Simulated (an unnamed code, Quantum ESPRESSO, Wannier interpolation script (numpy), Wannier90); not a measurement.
## Ir: cost and accuracy of the Hall conductivities

Cheaper and tighter settings are run for Ir. Which results move, and what do they cost?

Main program and level: unnamed code; PBE, plane waves, spinors with spin–orbit coupling; Wannier interpolation.

Report form: the programs' logs are mostly left out.

The database entry behind the starting cell differs from later determinations by our own check (0.1 to 0.3 % short, probably kX units), so it need not match the best structure at ambient conditions.

## (1) The structure

The structure is cubic, space group Fm-3m (No. 225). Conventional cell: a = 3.831 Å, b = 3.831 Å, c = 3.831 Å, α = 90.00°, β = 90.00°, γ = 90.00°. Nearest to Ir lie 12 Ir at 2.71 Å.

The cell is taken from the Crystallography Open Database. 

## (2) Self-consistent run, the unnamed code

A spin Hall current needs spin–orbit coupling here, so the states are spinors from the start. The run fixes the density and the energy scale for the windows of the Wannier step. A path through the zone is solved too, as a test for the model.

File input.yaml:

```yaml
crystal:
  lattice:
    - [0.0, 1.9156, 1.9156]
    - [1.9156, 0.0, 1.9156]
    - [1.9156, 1.9156, 0.0]
  atoms:
    - { symbol: Ir, position: [0.0, 0.0, 0.0] }
kpoints:
  mp_grid: { grid: [8, 8, 8] }
  band_path:
    path:
      - [0.0, 0.0, 0.0]
      - [0.5, 0.0, 0.5]
      - [0.625, 0.25, 0.625]
      - [0.375, 0.375, 0.75]
      - [0.0, 0.0, 0.0]
      - [0.5, 0.5, 0.5]
    npoints: 15
scf:
  occupations: { method: fermi_dirac, width: 0.05 }
  n_extra_bands: 11
  max_iter: 120
hamiltonian:
  xc: pbe
  pseudopotentials: { kind: nc_fr }
magnetization:
  noncollinear: true
  spin_orbit: true
basis:
  ecutwfc: 650.0
output:
  write_bands: true
  eigenvalues: true
checkpoint:
  write: ck
```

Run with:

```
> dft run input.yaml --threads 4 --pin off --max-ram 8192MiB --backend cpu --events-out ev --progress --plain --runs-dir out
```

Run time: 4 s. Hardware: 4 threads of Arm Neoverse N1, shared host; peak memory 0.32 GiB.

Read from the output:

```yaml
fermi_energy: 26.19 eV
```

The run, held to time reversal, converged; its Fermi energy lies at 26.19 eV on this program's zero.

The cutoff lies under the one recommended for these potentials, to save time; total energies need not be converged at it.

## (3) Overlaps and projections

Hall sums need up to millions of k-points, far too many to solve directly. Wannier functions carry the Hamiltonian from a coarse mesh to any point. States in the frozen window are kept exactly on the mesh, and the wide outer window gives the s and p orbitals states to project on.

Trial orbitals: Ir 6s, Ir 6p and Ir 5d (18 spinor functions). The windows are counted from the Fermi energy of the run before: outer to 42.7 eV above it, frozen to 2.0 eV.

input.yaml, the sections that differ from step 2:

```yaml
kpoints:
  mp_grid: { grid: [8, 8, 8] }
checkpoint:
  read: ck
  post_process_only: true
output:
  wannier:
    kmesh: [5, 5, 5]
    projections:
      - { species: Ir, l: s, shell: 6 }
      - { species: Ir, l: p, shell: 6 }
      - { species: Ir, l: d, shell: 5 }
    seedname: w
    disentanglement: { window: [14.81, 68.9], frozen_window: [14.81, 28.19] }
# crystal, scf, hamiltonian, magnetization, basis: as in step 2
```

The job ended after 9.1 s (4 threads; peak memory 0.42 GiB).

The run wrote the overlaps, projections and energies for the next step.

## (4) Sums over the zone

Now the model is summed over the zone. Several meshes show the convergence; the finer ones use the symmetry of the state to skip equivalent points.

A script picks the subspace from the projections, lowers the spread by a short descent, and takes spin and orbital operators from the orthonormalised projections. Pairs of states closer than 0.02 eV are damped in the spin and orbital sums (the key broadening serves the optics alone). Meshes are rounded to multiples of the Wannier mesh, and the results are averaged over the point group, which imposes its zeros and equalities. The tops of the windows are set anew from the energies on the Wannier mesh. The key l_leaves_out drops the listed p shells from the orbital operator. 

File berry.in:

```
seed = w
model = projections
fermi_energy = 26.18558
temperature = 300
threads = 4
electrons = 9
meshes = 45 45 45  95 95 95  140 140 140
reduce_mesh = true
outer_window = 14.81 66.83
frozen_window = 14.81 28.19
subspace_iterations = 15
spread_steps = 150
start = atomic
l_leaves_out = 2  # p shells of the metals
broadening = 0.1
bands_file = bands.tsv
path = 0 0 0  0.5 0 0.5  0.625 0.25 0.625  0.375 0.375 0.75  0 0 0  0.5 0.5 0.5
check_window = 1.5
```

Run with:

```
> python berry.py berry.in
```

It took 59 s on 4 threads; peak memory 0.2 GiB; 3.7 min of CPU time.

The model follows the run's bands within 1.5 eV of the Fermi energy to 39 meV r.m.s. and 242 meV at worst, inside the 50 and 400 meV that were set as limits.

On the meshes from coarse to fine the spin Hall component z:xy at 300 K reads 300, 299 and 301 (hbar/e) S/cm. The last step changes it by under 1 %, so at the Fermi energy the sum has settled for this model.

T = 300 K, mesh [140, 140, 140]. Table of spin Hall conductivity, z:xy = x:yz = y:zx by shift of the Fermi energy, zero at the neutral filling:

| shift of the Fermi energy (eV) | spin Hall conductivity, z:xy = x:yz = y:zx ((hbar/e) S/cm) |
| --- | --- |
| -1.50 | -529 |
| -1.35 | -631 |
| -1.20 | -719 |
| -1.05 | -571 |
| -0.95 | -441 |
| -0.80 | -332 |
| -0.65 | -237 |
| -0.50 | -138 |
| -0.35 | -29.1 |
| -0.20 | 96.9 |
| -0.05 | 245 |
| 0.00 | 301 |
| 0.05 | 360 |
| 0.20 | 555 |
| 0.35 | 763 |
| 0.50 | 984 |
| 0.65 | 1320 |
| 0.80 | 1835 |
| 0.95 | 2112 |
| 1.05 | 2107 |
| 1.20 | 1966 |
| 1.35 | 1753 |
| 1.50 | 1548 |

## (5) The state with spin–orbit coupling, the unnamed code

The chain is run anew with the cutoff, the self-consistent mesh, the Wannier mesh and the top of the frozen window raised together, so their effects aren't told apart.

input.yaml, the sections that differ from step 3:

```yaml
kpoints:
  mp_grid: { grid: [9, 9, 9] }
  band_path:
    path:
      - [0.0, 0.0, 0.0]
      - [0.5, 0.0, 0.5]
      - [0.625, 0.25, 0.625]
      - [0.375, 0.375, 0.75]
      - [0.0, 0.0, 0.0]
      - [0.5, 0.5, 0.5]
    npoints: 15
basis:
  ecutwfc: 740.0
output:
  write_bands: true
  eigenvalues: true
checkpoint:
  write: ck
# crystal, scf, hamiltonian, magnetization: as in step 3
```

Run with:

```
> dft run input.yaml --threads 4 --pin off --max-ram 8192MiB --backend cpu --events-out ev --progress --plain --runs-dir out
```

Wall time 4.7 s (4 threads); peak memory 0.35 GiB; 18 s of CPU time.

Numbers from this step:

```
Fermi energy : 26.15 eV
```

The run, held to time reversal, converged; its Fermi energy lies at 26.15 eV on this program's zero.

Against the run before, the free energy moves by -214 meV an atom.

## (6) Wannier functions

The Wannier step is made anew for this run.

Trial orbitals: Ir 6s, Ir 6p and Ir 5d (18 spinor functions). The windows are counted from the Fermi energy of the run before: outer to 42.7 eV above it, frozen to 3.0 eV.

input.yaml, the sections that differ from step 5:

```yaml
kpoints:
  mp_grid: { grid: [9, 9, 9] }
checkpoint:
  read: ck
  post_process_only: true
output:
  wannier:
    kmesh: [6, 6, 6]
    projections:
      - { species: Ir, l: s, shell: 6 }
      - { species: Ir, l: p, shell: 6 }
      - { species: Ir, l: d, shell: 5 }
    seedname: w
    disentanglement: { window: [14.8, 68.86], frozen_window: [14.8, 29.15] }
# crystal, scf, hamiltonian, magnetization, basis: as in step 5
```

It took 15 s on 4 threads; peak memory 0.62 GiB.

The run wrote the overlaps, projections and energies for the next step.

## (7) Berry-phase sums

The script again builds its own model from the overlaps and sums it.

File berry.in:

```
seed = w
model = projections
fermi_energy = 26.14757
temperature = 300
threads = 4
electrons = 9
meshes = 42 42 42  96 96 96  144 144 144
reduce_mesh = true
outer_window = 14.8 65.50
frozen_window = 14.8 29.15
subspace_iterations = 15
spread_steps = 150
start = atomic
broadening = 0.1
bands_file = bands.tsv
path = 0 0 0  0.5 0 0.5  0.625 0.25 0.625  0.375 0.375 0.75  0 0 0  0.5 0.5 0.5
check_window = 1.5
```

Run with:

```
> python berry.py berry.in
```

It took 65 s on 4 threads; peak memory 0.31 GiB.

Counting electrons on the dense mesh moves the Fermi energy by +38 meV from the typed one; the mesh and smearing of the self-consistent run and the miss of the model all enter. All sums of the script use the moved value.

The model follows the run's bands within 1.5 eV of the Fermi energy to 15 meV r.m.s. and 109 meV at worst, inside the 50 and 400 meV that were set as limits.

On the meshes from coarse to fine the spin Hall component z:xy at 300 K reads 308, 308 and 310 (hbar/e) S/cm. The last step changes it by under 1 %, so at the Fermi energy the sum has settled for this model.

## (8) SCF on spinors, the unnamed code

input.yaml, the sections that differ from step 6:

```yaml
kpoints:
  mp_grid: { grid: [12, 12, 12] }
  band_path:
    path:
      - [0.0, 0.0, 0.0]
      - [0.5, 0.0, 0.5]
      - [0.625, 0.25, 0.625]
      - [0.375, 0.375, 0.75]
      - [0.0, 0.0, 0.0]
      - [0.5, 0.5, 0.5]
    npoints: 15
basis:
  ecutwfc: 930.0
output:
  write_bands: true
  eigenvalues: true
checkpoint:
  write: ck
# crystal, scf, hamiltonian, magnetization: as in step 6
```

Run with:

```
> dft run input.yaml --threads 4 --pin off --max-ram 8192MiB --backend cpu --events-out ev --progress --plain --runs-dir out
```

Wall time 10 s (4 threads); peak memory 0.42 GiB; 39 s of CPU time.

Numbers from this step:

- Fermi energy: 26.30 eV

The run, held to time reversal, converged; its Fermi energy lies at 26.30 eV on this program's zero.

Against the run before, the free energy moves by -22 meV an atom.

## (9) Overlaps and projections

Trial orbitals: Ir 6s, Ir 6p and Ir 5d (18 spinor functions). The windows are counted from the Fermi energy of the run before: outer to 42.7 eV above it, frozen to 4.0 eV.

input.yaml, the sections that differ from step 8:

```yaml
kpoints:
  mp_grid: { grid: [12, 12, 12] }
checkpoint:
  read: ck
  post_process_only: true
output:
  wannier:
    kmesh: [8, 8, 8]
    projections:
      - { species: Ir, l: s, shell: 6 }
      - { species: Ir, l: p, shell: 6 }
      - { species: Ir, l: d, shell: 5 }
    seedname: w
    disentanglement: { window: [14.8, 69.01], frozen_window: [14.8, 30.3] }
# crystal, scf, hamiltonian, magnetization, basis: as in step 8
```

Wall time 40 s (4 threads); peak memory 1.5 GiB; 2.3 min of CPU time.

The run warns that some states missed the solver's threshold; the test on the path below shows whether that reached the model.

The run wrote the overlaps, projections and energies for the next step.

## (10) Sums over the zone

File berry.in:

```
seed = w
model = projections
fermi_energy = 26.29561
temperature = 300
threads = 4
electrons = 9
meshes = 48 48 48  96 96 96  144 144 144
reduce_mesh = true
outer_window = 14.8 65.50
frozen_window = 14.8 30.30
subspace_iterations = 15
spread_steps = 150
start = atomic
l_leaves_out = 2  # p shells of the metals
broadening = 0.2
bands_file = bands.tsv
path = 0 0 0  0.5 0 0.5  0.625 0.25 0.625  0.375 0.375 0.75  0 0 0  0.5 0.5 0.5
check_window = 1.5
```

Run with:

```
> python berry.py berry.in
```

Elapsed: 89 s, on 4 threads; peak memory 0.64 GiB; 5 min of CPU time.

Counting electrons on the dense mesh moves the Fermi energy by -114 meV from the typed one; the mesh and smearing of the self-consistent run and the miss of the model all enter. All sums of the script use the moved value.

The model follows the run's bands within 1.5 eV of the Fermi energy to 5.0 meV r.m.s. and 32 meV at worst, inside the 50 and 400 meV that were set as limits.

On the meshes from coarse to fine the spin Hall component z:xy at 300 K reads 264, 261 and 262 (hbar/e) S/cm. The last step changes it by under 1 %, so at the Fermi energy the sum has settled for this model.

## (11) Side by side

| run | spin Hall conductivity ((hbar/e) S/cm) | miss along the path near the Fermi energy, r.m.s. (eV) | core-minutes |
| --- | --- | --- | --- |
| 650 eV, SCF 8×8×8, Wannier 5×5×5 | 301 | 0.0387 | 4.8 |
| 740 eV, SCF 9×9×9, Wannier 6×6×6 | 310 | 0.0146 | 5.6 |
| 930 eV, SCF 12×12×12, Wannier 8×8×8 | 262 | 0.00495 | 9.2 |

The runs together, line z:xy. Table of spin Hall conductivity, z:xy by shift of the Fermi energy, zero at the neutral filling; values in (hbar/e) S/cm:

| shift of the Fermi energy (eV) | 650 eV, SCF 8×8×8, Wannier 5×5×5 | 740 eV, SCF 9×9×9, Wannier 6×6×6 | 930 eV, SCF 12×12×12, Wannier 8×8×8 |
| --- | --- | --- | --- |
| -1.50 | -529 | -514 | -505 |
| -1.40 | -599 | -584 | -574 |
| -1.30 | -661 | -645 | -634 |
| -1.20 | -719 | -700 | -691 |
| -1.10 | -677 | -613 | -620 |
| -1.00 | -493 | -458 | -456 |
| -0.90 | -401 | -380 | -377 |
| -0.80 | -332 | -317 | -315 |
| -0.65 | -237 | -226 | -228 |
| -0.55 | -172 | -164 | -169 |
| -0.45 | -104 | -97 | -106 |
| -0.35 | -29.1 | -23.6 | -38.2 |
| -0.25 | 52.4 | 57.9 | 36.5 |
| -0.15 | 143 | 149 | 120 |
| -0.05 | 245 | 252 | 212 |
| 0.00 | 301 | 310 | 262 |
| 0.05 | 360 | 370 | 316 |
| 0.15 | 488 | 500 | 440 |
| 0.25 | 624 | 636 | 587 |
| 0.35 | 763 | 775 | 730 |
| 0.45 | 907 | 918 | 875 |
| 0.55 | 1072 | 1073 | 1032 |
| 0.65 | 1320 | 1280 | 1239 |
| 0.80 | 1835 | 1753 | 1716 |
| 0.90 | 2068 | 1965 | 1942 |
| 1.00 | 2122 | 2005 | 2000 |
| 1.10 | 2074 | 1964 | 1972 |
| 1.20 | 1966 | 1870 | 1886 |
| 1.30 | 1825 | 1744 | 1761 |
| 1.40 | 1681 | 1606 | 1621 |
| 1.50 | 1548 | 1491 | 1504 |

## (12) Outcome

- spin Hall conductivity z:xy, 650 eV, SCF 8×8×8, Wannier 5×5×5: 301 (hbar/e) S/cm
- spin Hall conductivity z:xy, 740 eV, SCF 9×9×9, Wannier 6×6×6: 310 (hbar/e) S/cm
- spin Hall conductivity z:xy, 930 eV, SCF 12×12×12, Wannier 8×8×8: 262 (hbar/e) S/cm

What this shows: From the first to the last of the runs compared the spin Hall conductivity goes from 301 to 262 (hbar/e) S/cm, at 1.9 times the cost; the last two still differ by 48, so even the tightest is not shown to be converged. The key l_leaves_out is set in some of the runs alone, so the orbital Hall values in their logs rest on different operators. Only the intrinsic part is computed; wherever there are carriers, scattering adds side-jump and skew parts of either sign.

[Logs and program files are shortened in this print: banners, set-up blocks, solver, clock and traceback lines can be left out without a mark of their own.]

[Logs are printed without paths, hosts, clocks, repeated set-up lines and the standing remarks that a program may print on its own settings, such as how far it seeks lower states.]

[Hosts, paths, dates, database ids (printed as entryN), source tags and the programs' standing remarks are cut or masked in the printed files.]

[Where a cell is said to come from a database of computed structures, the database is the Materials Project.]

[Lattice constants of own cells that a recipe calls measured were typed without a cited source.]

[This study's Quantum ESPRESSO runs used version 7.5.]
